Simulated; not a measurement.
## TaN (Fm-3m): phonon inputs changed

Aim: a phonon run on TaN (Fm-3m) at the usual settings, then tests of other inputs against it.

Program: an electronic-structure code. Level of theory: DFT PBEsol, scalar-relativistic, plane waves, PAW; PAW set soft_1. Results are calculated unless marked as measured.

## Step 1: The starting structure

It takes space group Fm-3m (No. 225, cubic). The conventional cell has a = 4.375 Å, b = 4.375 Å, c = 4.375 Å, α = 90.00°, β = 90.00°, γ = 90.00°. Ta has 6 N at 2.19 Å nearest. Nearest to N lie 6 Ta at 2.19 Å. Farther neighbours and most contacts between anions are not listed.

## Step 2: Modes at Γ

The cell comes from relaxations at this level that are not shown. The zone centre comes first: it holds the modes that light can see, as far as symmetry allows. No field response is asked, since the mesh shows no gap.

The input, input.yaml:

```yaml
crystal:
  lattice:
    - [0.0, 2.1873937018, 2.1873937018]
    - [2.1873937018, 0.0, 2.1873937018]
    - [2.1873937018, 2.1873937018, 0.0]
  atoms:
    - { symbol: Ta, position: [0.5, 0.5, 0.5] }
    - { symbol: "N", position: [0.0, 0.0, 0.0] }
kpoints:
  mp_grid: { grid: [16, 16, 16] }
hamiltonian:
  xc: pbesol
  pseudopotentials: { kind: paw, paw: { folder: soft_1 }, xc_functional: pbe }
scf:
  occupations: { method: methfessel_paxton, width: 0.2 }
output:
  eigenvalues: true
phonons:
  method: dfpt
```

Run with:

```
$ dft run input.yaml --threads 4 --pin off --max-ram 10240MiB --backend cpu --events-out ev --progress --plain --runs-dir out
```

Numbers of over 12 decimals in the logs are rounded to 6 here.

The program printed:

```text
Engine: dft, aarch64-unknown-linux-gnu
Pseudopotentials: kind: paw
Pseudopotential: Ta, paw, valence charge 13, recommended cutoff 420 eV (normal), soft_1/Ta.paw
Pseudopotential: N, paw, valence charge 5, recommended cutoff 420 eV (normal), soft_1/N.paw
Functional definition: PBEsol
  exchange = pbesol_x
  correlation = pbesol_c
Crystal: 2 atoms, lattice volume = 20.932 Å³
Basis set: ecut = 420 eV, 411 PW (Γ), exchange–correlation on 48×48×48 points (8 copies of the dense FFT grid, shifted against one another)
Bands: 13, of which v1, the nominal top of the filled ones, is band 9 counted from 1 (8 counted from 0)
Symmetry: 48 space group operations
k-points: 349 of 4096 (irreducible under 8 space group operations, time reversal used)
Non-local potential: Ta, projectors of the file, l = 0: 3, l = 1: 2, l = 2: 2, l = 3: 1
Non-local potential: N, projectors of the file, l = 0: 2, l = 1: 2, l = 2: 1
PAW form: soft (Blöchl's): semilocal exchange-correlation on the pseudo side does not see the compensation charge
PAW frozen core: Ta, regenerated for the run's functional, and the local potential with it (the file was generated under x = pbe(κ = 0.804, μ = 0.219515), c = pbe(β = 0.066725))
PAW frozen core: N, regenerated for the run's functional, and the local potential with it (the file was generated under x = pbe(κ = 0.804, μ = 0.219515), c = pbe(β = 0.066725))
PAW one-centre angular grid: Ta, 590 points (default); XC on 64 Gauss nodes
PAW one-centre angular grid: N, 110 points (default); XC on 64 Gauss nodes
Initial density: superposition of atomic densities (chi_scale 0.1, normalization cell, long waves kept (reshape's long-wave potential 0.00 eV rms))
Initial wavefunctions: pseudopotential atomic-orbital guess
Functional: x = pbesol(κ = 0.804, μ = 0.123457), c = pbesol(β = 0.046)
SCF iter   1: F=—  HF=-10188.068874 eV  |F-HF|=—  |Δ(HF+E_count)|=         —  Δρ=4.82e-2  dr2=4.76e-1  ethr=3.10e-3  ⟨swp⟩=5.0  Hψ=48247  notcnv=0
automatic band count: the SCF goes on with 17 bands, as 13 were too few: the levels above may hold too much charge
preconditioner: auto → none  [metal: Δε(μ)=0.013 eV  Ē_g=15.992 eV  σ=0.200 eV  W_gap=0.05  n_scr=8 (ndim 8)  ℏωp=25.7 eV  f_vac=0.000  D(μ)=0.97/eV (n_scr^D=14)  sad-step TF]
SCF iter   2: F=—  HF=-10188.042434 eV  |F-HF|=—  |Δ(HF+E_count)|=   2.64e-2  S|Δr|=    0.00e0  Δρ=3.44e-2  dr2=2.79e-1  ethr=2.65e-3  ⟨swp⟩=1.0  Hψ=8725  notcnv=0
SCF iter   3: F=—  HF=-10187.979833 eV  |F-HF|=—  |Δ(HF+E_count)|=   6.26e-2  S|Δr|=    0.00e0  Δρ=3.07e-3  dr2=4.36e-4  ethr=1.55e-3  ⟨swp⟩=2.4  Hψ=7856  notcnv=0
SCF iter   4: F=—  HF=-10187.980135 eV  |F-HF|=—  |Δ(HF+E_count)|=   3.02e-4  S|Δr|=    0.00e0  Δρ=5.97e-4  dr2=8.84e-5  ethr=2.42e-6  ⟨swp⟩=2.6  Hψ=10485  notcnv=0  defer=395
SCF iter   5: F=—  HF=-10187.980119 eV  |F-HF|=—  |Δ(HF+E_count)|=   1.63e-5  S|Δr|=    0.00e0  Δρ=4.43e-5  dr2=2.75e-7  ethr=4.91e-7  ⟨swp⟩=2.1  Hψ=6338  notcnv=0  defer=395
SCF iter   6: F=—  HF=-10187.980118 eV  |F-HF|=—  |Δ(HF+E_count)|=   4.00e-7  S|Δr|=    0.00e0  Δρ=4.83e-6  dr2=3.52e-9  ethr=1.53e-9  ⟨swp⟩=2.4  Hψ=7550  notcnv=0  defer=455
SCF iter   7: F=—  HF=-10187.980118 eV  |F-HF|=—  |Δ(HF+E_count)|=   1.06e-9  S|Δr|=    0.00e0  Δρ=1.08e-6  dr2=1.54e-10  ethr=1.95e-11  ⟨swp⟩=2.0  Hψ=8216  notcnv=0  defer=455
SCF iter   8: F=-10187.980118 eV  HF=-10187.980118 eV  |F-HF|=1.82e-12  |Δ(HF+E_count)|=  4.73e-11  S|Δr|=    0.00e0  Δρ=6.98e-8  dr2=4.24e-13  ethr=1.00e-12  ⟨swp⟩=9.4  Hψ=26640  notcnv=0
SCF 1 converged in 8 iterations: F = -10187.980118 eV  dr2 = 4.24e-13
  greatest PAW one-centre occupation: 0.999 electrons in one spin orbital (limit 2), on the Ta atom at site 0 (counted from 0), in its partial waves of l = 0
DFPT response loops at Γ: preconditioner auto → Kerker (q_TF=auto, 2.661 Å⁻¹) (partly filled bands, converged f_vac=0.000); β = 1.00, the filter's whole step (`scf.mixing.beta` (0.50) is not read by the response loops under this deck's `scf.mixing.preconditioner`; to damp them name `kerker` or `kerker_dos`, under which they read `scf.mixing.beta`, and type it under 1.00, their step now; both keys bind the ground state too); Broyden in place of MSR1
SCF converged after 8 iterations
Stability not checked: this state was not tested for a lower state beside it, because cold or Methfessel-Paxton smearing, or corrected tetrahedra, fill the levels in a way that the test cannot read (fill_not_monotonic; see scf.lower_state_search)
Free energy (F): -10187.980118 eV
Harris-Foulkes:  -10187.980118 eV  (|F-HF|=1.82e-12)
Internal energy: -10187.977690 eV  (E = F + TS)
E sigma→0 (E₀):  -10187.979511 eV
Entropy (-TS):   -0.002428 eV (-1.214 meV/atom)
Fermi energy:    21.773465 eV
--- Per-component energies (eV) ---
  E_band       = -42.613783
  E_kinetic    = 525.703424
  E_local      = -559.865010  (includes V_loc(G=0)·N_el)
  E_nonlocal   = 26.490761
  E_hartree    = 200.548223
  E_xc         = -379.387827
  E_vxc        = -310.725986  (∫ρ·V_xc dr)
  E_paw        = -8304.726346  (= ΣΔE_a)
  E_vpaw       = -125.314294  (= ΣTr[D̂ρ^β])
  E_aug_tail   = 0.000890  (compensation charges beyond the density's cutoff)
  E_ewald      = -1696.983616
  E_core_change = 0.241812  (= ΣΔE_core)
  E_smearing   = -0.002428  (= −TS)
  E_closure    = 0.000000  (closes the sum)
  Σ components = -10187.980118   (vs F -10187.980118, Δ=0.00e0)
--- Band table (eV; the first three rows and the last of 349) ---
  k-point 0: bands = [... 5 lower, 17.9269, 17.9269, 17.9269, 19.6247, 19.6247, 19.6247, 21.8336, 21.8336, ... 4 higher]
  k-point 1: bands = [... 5 lower, 17.4077, 17.5761, 17.5761, 19.7866, 19.7866, 19.8586, 22.2366, 22.2366, ... 4 higher]
  k-point 2: bands = [... 5 lower, 16.3582, 16.8533, 16.8533, 20.1624, 20.1624, 20.2032, 23.2144, 23.2144, ... 4 higher]
  k-point 348: bands = [... 5 lower, 14.2220, 14.9459, 14.9459, 21.5923, 21.5923, 25.4771, 26.0131, 26.4135, ... 4 higher]
--- Phonons (Γ-DFPT): 2 representative perturbations + reference, on 349 of 4096 k-points (Σ response iterations 6) ---
  k mesh reduced under 8 symmetry operations, with k and −k counted as one. Each operation leaves every solved perturbation unchanged. A smaller set is not used because it would not reduce the number of displacements times k-points to solve
  ASR residual: 3.876e-5 → 0.000e0 eV/Å²; symmetrization residual: 5.022e-7 eV/Å²
  ASR residual per site (eV/Å²): 3.88e-5 1.04e-5
  Γ frequencies (cm⁻¹): 0.00 0.00 0.00 407.61 407.61 407.61
  non-analytic LO–TO correction: not included (Born effective charges unavailable; polar crystals: no LO–TO splitting at Γ)
```

The job ended after 8.8 s (4 threads of Arm Neoverse V1, shared host; peak memory 0.59 GiB).

This step gave:

```
volume per atom                                         : 10.47 Å³
gap on the k-mesh                                       : 0 eV
sum-rule residual before enforcement                    : 3.88e-5 eV/Å²
point group                                             : m-3m
highest optical mode at the zone centre (no LO-TO term) : 407.6 cm⁻¹
lowest optical zone-centre mode                         : 407.6 cm⁻¹
```

Patterns of degenerate modes are one choice out of their space. The modes at Γ (shares of kinetic energy by element, %):

```
mode  frequency (cm⁻¹)  symmetry  Ta %  N %
   1               0.0  acoustic    93    7
   2               0.0  acoustic    93    7
   3               0.0  acoustic    93    7
   4             407.6       T1u     7   93
   5             407.6       T1u     7   93
   6             407.6       T1u     7   93
```

Displacements in mode 4 (407.6 cm⁻¹), the largest set to 1:
```
Ta1 -0.08  0.00  0.00
N2   1.00  0.00  0.00
```

Before it was imposed, the acoustic sum rule was missed by 3.9e-5 eV/Å². Small misses are needed for a sound result but don't prove that mesh and cutoff are converged. The lowest optical mode is real, 408 cm⁻¹.

## Step 3: Response at finite wavevector

Stability and thermal properties need the whole zone. Linear response on a 4×4×4 q mesh gives force constants as far as a supercell of that size would.

input.yaml: that of step 2 with these lines changed.

```diff
@@ -19 +19,8 @@
   method: dfpt
+  qmesh: [4, 4, 4]
+  temperatures: { t_max: 1000, t_step: 50 }
+  qpath:
+    path:
+      - [[0.0, 0.0, 0.0], [0.5, 0.0, 0.5], [0.625, 0.25, 0.625]]
+      - [[0.375, 0.375, 0.75], [0.0, 0.0, 0.0], [0.5, 0.5, 0.5], [0.5, 0.25, 0.75], [0.5, 0.0, 0.5]]
+    npoints: 10
```

The program printed:

```text
[...]
Crystal: 2 atoms, lattice volume = 20.932 Å³
Basis set: ecut = 420 eV, 411 PW (Γ), exchange–correlation on 48×48×48 points (8 copies of the dense FFT grid, shifted against one another)
Bands: 13, of which v1, the nominal top of the filled ones, is band 9 counted from 1 (8 counted from 0)
Symmetry: 48 space group operations
k-points: 145 of 4096
[...]
SCF iter   1: F=—  HF=-10188.068933 eV  |F-HF|=—  |Δ(HF+E_count)|=         —  Δρ=4.82e-2  dr2=4.76e-1  ethr=3.10e-3  ⟨swp⟩=5.0  Hψ=20019  notcnv=0
[...]
SCF iter   8: F=-10187.980118 eV  HF=-10187.980118 eV  |F-HF|=0.00e0  |Δ(HF+E_count)|=  4.91e-11  S|Δr|=    0.00e0  Δρ=7.21e-8  dr2=4.59e-13  ethr=1.00e-12  ⟨swp⟩=9.3  Hψ=11081  notcnv=0
SCF 1 converged in 8 iterations: F = -10187.980118 eV  dr2 = 4.59e-13
[...]
iter 1 solved again at ethr=3.52e-8 eV; its pass at ethr=3.10e-3 eV (dr2=6.34e-6 eV) is discarded
SCF iter   1: F=—  HF=-10187.980118 eV  |F-HF|=—  |Δ(HF+E_count)|=         —  Δρ=5.48e-7  dr2=5.36e-11  ethr=3.52e-8  ⟨swp⟩=2.9  Hψ=14386  notcnv=0
eigensolver tolerance schedule: the retry pair's looser diagonalisation over-reported the residual by 118279.77 of it (diagonalisation noise at an unbounded share of the residual, at the tolerance the schedule requests for it); recorded, not acted on — ethr = c·dr2/N_el stays at c = 1.0e-1
[...]
SCF iter   2: F=—  HF=-10187.980118 eV  |F-HF|=—  |Δ(HF+E_count)|=   7.16e-8  S|Δr|=    0.00e0  Δρ=3.79e-7  dr2=2.66e-11  ethr=1.00e-12  ⟨swp⟩=3.1  Hψ=4195  notcnv=0
SCF iter   3: F=-10187.980118 eV  HF=-10187.980118 eV  |F-HF|=5.46e-12  |Δ(HF+E_count)|=  3.64e-12  S|Δr|=    0.00e0  Δρ=2.08e-7  dr2=7.81e-12  ethr=1.00e-12  ⟨swp⟩=1.2  Hψ=4377  notcnv=0
SCF 2 converged in 3 iterations: F = -10187.980118 eV  dr2 = 7.81e-12
phonons: the bands overlap, so this run is a metal and interpolates without the dipole-dipole term. If the crystal is really an insulator or semiconductor, its LO-TO splitting is missing
NSCF: frozen V_eff on 145 k-points
[...]
DFPT response loops at q = (0, 0, 0) (fractional): preconditioner auto → Kerker (q_TF=auto, 2.661 Å⁻¹) (partly filled bands, converged f_vac=0.000); β = 1.00, the filter's whole step (`scf.mixing.beta` (0.50) is not read by the response loops under this deck's `scf.mixing.preconditioner`; to damp them name `kerker` or `kerker_dos`, under which they read `scf.mixing.beta`, and type it under 1.00, their step now; both keys bind the ground state too); Broyden in place of MSR1
[...]
SCF converged after 8 iterations
[...]
Free energy (F): -10187.980118 eV
[...]
Internal energy: -10187.977690 eV  (E = F + TS)
E sigma→0 (E₀):  -10187.979511 eV
Entropy (-TS):   -0.002428 eV (-1.214 meV/atom)
Fermi energy:    21.773465 eV
[...]
--- Band table (eV; the first three rows and the last of 145) ---
  k-point 0: bands = [... 5 lower, 17.9269, 17.9269, 17.9269, 19.6247, 19.6247, 19.6247, 21.8336, 21.8336, ... 4 higher]
  k-point 1: bands = [... 5 lower, 17.4077, 17.5761, 17.5761, 19.7866, 19.7866, 19.8586, 22.2366, 22.2366, ... 4 higher]
  k-point 2: bands = [... 5 lower, 16.3582, 16.8533, 16.8533, 20.1624, 20.1624, 20.2032, 23.2144, 23.2144, ... 4 higher]
  k-point 144: bands = [... 5 lower, 14.2220, 14.9459, 14.9459, 21.5923, 21.5923, 25.4771, 26.0131, 26.4135, ... 4 higher]
--- Phonons (Γ-DFPT): 2 representative perturbations + reference (Σ response iterations 6) ---
  ASR residual: 3.653e-5 → 0.000e0 eV/Å²; symmetrization residual: 7.162e-7 eV/Å²
  ASR residual per site (eV/Å²): 3.65e-5 1.27e-5
  Γ frequencies (cm⁻¹): 0.00 0.00 0.00 407.61 407.61 407.61
--- Phonons (arbitrary-q DFPT): 8 irreducible q on the 4×4×4 mesh ---
  q = [0.0000, 0.0000, 0.0000] (star 1, of the zone-centre solve; hermiticity 1.80e-7, symmetrization 5.30e-14): -0.00 0.00 0.00 407.61 407.61 407.61
  q = [0.0000, 0.0000, 0.2500] (star 8, 2 solved perturbations on 2176 of 4096 k-point pairs; hermiticity 2.24e-8, symmetrization 4.71e-14): 93.19 93.19 139.49 526.15 532.98 532.98
[...]
q = [0.0000, 0.2500, 0.2500] (star 6, 4 solved perturbations in 3616 linear systems a pass and spin channel, the states on 1160 of 4096 k-point pairs; hermiticity 1.07e-7, symmetrization 4.32e-14): 64.09 64.09 141.52 432.90 432.90 617.02
[...]
sum rule: each row above includes the acoustic sum rule's correction from the zone centre's row sums; it moved no ω² by more than (0.50 cm⁻¹)²
  mesh force constants: q→R imaginary residual 9.43e-18; ASR residual 3.653e-5 → 0.000e0 eV/Å²; symmetrization residual 7.105e-15 eV/Å²
  interpolated dispersion: 62 rows × 6 modes
  density of states and harmonic sums: on the 24×24×24 q-mesh, interpolated from the force constants of a 4×4×4 supercell (no non-analytic term)
  largest difference from the sums on the solved wave vectors: F 6.87e-2 eV, S 9.66e-5 and C_V 2.79e-5 eV/K
  zero-point energy: 0.107403 eV/cell   skipped modes (ω ≤ 0): 403, of them read as no rigid motion or as one in doubt: 400 (9.889e-1 modes/cell left out, lowest -261.96 cm⁻¹)   left out of the sums: 1.65e-1 of the cell's modes: C_V's classical limit lies that fraction below 3 k_B per atom; for a crystal, a wire or a layer, F and S can be off by more, and a phonons.interpolated_qmesh denser along its periods is the remedy for the sampling
```

Elapsed: 4.2 min, on 4 threads; peak memory 3.2 GiB; 16 min of CPU time.

Numbers from this step:

```yaml
sum_rule_residual_before_enforcement: 3.65e-5 eV/Å²
lowest_frequency_on_the_path: -262.0 cm⁻¹
highest_frequency_on_the_path_or_at_a_solved_wavevector: 617.0 cm⁻¹
lowest_mode_on_the_q_mesh_acoustic_modes_at_gamma_apart: -262.0 cm⁻¹
```

Frequencies (cm⁻¹) solved at each irreducible wavevector; negative means imaginary. Frequencies by wavevector, by row:

```
q in reciprocal lattice units  star  mode 1  mode 2  mode 3  mode 4  mode 5  mode 6
                        0 0 0     1       0       0       0   407.6   407.6   407.6
                     0 0 0.25     8    93.2    93.2   139.5   526.1     533     533
                     0 0 -0.5     4      97      97   111.8   510.9     586     586
                  0 0.25 0.25     6    64.1    64.1   141.5   432.9   432.9     617
                  0 0.25 -0.5    24   -68.9     -46    48.1   497.8   528.1   541.2
                 0 0.25 -0.25    12   -25.2   114.8   123.8   425.2   565.3   607.9
                  0 -0.5 -0.5     3    -262   -77.3   -77.3   441.9   460.7   460.7
              0.25 -0.5 -0.25     6  -179.3  -179.3   126.5   429.9   429.9   613.4
```

Symmetry leaves 8 wavevectors to solve. The lowest mode among them, the acoustic zeros apart, lies at q = (0, -0.5, -0.5) and is imaginary, 262.0i cm⁻¹, so the energy falls along it.

## Step 4: Test: finite displacements in a 3×3×3 supercell

The change under test: finite displacements in a 3×3×3 supercell. Against the base run the input also has a cap on SCF iterations.

This step: DFT PBEsol, scalar-relativistic, plane waves, PAW.

input.yaml: that of step 3 with these lines changed.

```diff
@@ -15,2 +15,3 @@
   occupations: { method: methfessel_paxton, width: 0.2 }
+  max_iter: 60
 output:
@@ -18,4 +19,4 @@
 phonons:
-  method: dfpt
-  qmesh: [4, 4, 4]
+  method: fd
+  supercell: [3, 3, 3]
   temperatures: { t_max: 1000, t_step: 50 }
```

The program printed:

```text
Error: 3 input errors — fix all and re-run
  1. invalid value for `phonons.supercell`: axis 0: the count 3 must divide kpoints.mp_grid.grid dimension 16 — the displaced supercells solve the k-mesh folded onto them, whose points must be the deck's own; the next dimension that the batch's repeats divide is 18
  2. invalid value for `phonons.supercell`: axis 1: the count 3 must divide kpoints.mp_grid.grid dimension 16 — the displaced supercells solve the k-mesh folded onto them, whose points must be the deck's own; the next dimension that the batch's repeats divide is 18
  3. invalid value for `phonons.supercell`: axis 2: the count 3 must divide kpoints.mp_grid.grid dimension 16 — the displaced supercells solve the k-mesh folded onto them, whose points must be the deck's own; the next dimension that the batch's repeats divide is 18
```

It took 0.03 s on 4 threads; peak memory 0.032 GiB.

The input was rejected at the start.

The program's message: “Error: 3 input errors — fix all and re-run
  1. invalid value for `phonons.supercell`: axis 0: the count 3 must divide kpoints.mp_grid.grid dimension 16 — the displaced supercells solve the k-mesh fol …”

The fault put into the input: a supercell that doesn't divide the k mesh.

(Continued in part 2 of 2.)

[Logs are printed without paths, hosts, clocks, repeated set-up lines and the standing remarks that a program may print on its own settings, such as how far it seeks lower states.]

[Hosts, paths, dates, database ids (printed as entryN), source tags and the programs' standing remarks are cut or masked in the printed files.]
